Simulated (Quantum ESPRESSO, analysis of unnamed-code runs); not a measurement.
Computed results, one entry a study.

**Migration in ZrO2 (Pca2_1): V_O hop (2.7 Å), charge +2 (Quantum ESPRESSO)**

The cell holds 95 atoms: 32 Zr and 63 O. Cell: a = 10.504 Å, b = 11.377 Å, c = 10.132 Å, α = 90.0°, β = 90.0°, γ = 62.5°. It derives from ZrO2 (space group Pca2_1). Nearest the centre at fractional (0.692, 0.499, 0.554): O90 at 1.09 Å, Zr77 at 1.80 Å, O92 at 2.46 Å, Zr50 at 2.54 Å, O85 at 2.55 Å, O61 at 2.59 Å, Zr79 at 2.64 Å, Zr4 at 2.92 Å. The cell carries charge +2.

| Item | Value |
| --- | --- |
| method | Quantum ESPRESSO plane-wave DFT, PBEsol, GBRV 1.5 PBEsol potentials; relaxation of all atoms of a defect supercell at fixed charge in a uniform background (and 1 further level or step) |
| program | Quantum ESPRESSO 7.5 |
| settings of one run | cutoff 489.805 eV, 384 bands, potential files Zr: zr_pbesol_v1.uspp.F.UPF, O: o_pbesol_v1.2.uspp.F.UPF, valence Zr: 12.0, O: 6.0 e, potential kinds Zr: us, O: us, k points zone centre |
| cost | 3 runs, 2.6 h in all on 4 MPI ranks of Arm Neoverse V1, shared host (the runs of this entry) |
| notes | The cell carries charge +2 in a uniform background. The program’s warnings: negative rho. |
| barrier forward | 0.59 eV |
| barrier backward | 0.59 eV |
| end less start | 0.00 eV |
| hop length | 2.36 Å |
| band iterations, as the log counts them | 15 |

The top of the band lies 0.59 eV above the start and 0.59 eV above the end. With an assumed prefactor of 1e13 per second it gives one hop a second along this one path at about 230 K; whether such hops link up through the crystal wasn't checked.

[Hosts, paths, dates, database ids (printed as entryN), source tags and the programs' standing remarks are cut or masked in the printed files.]
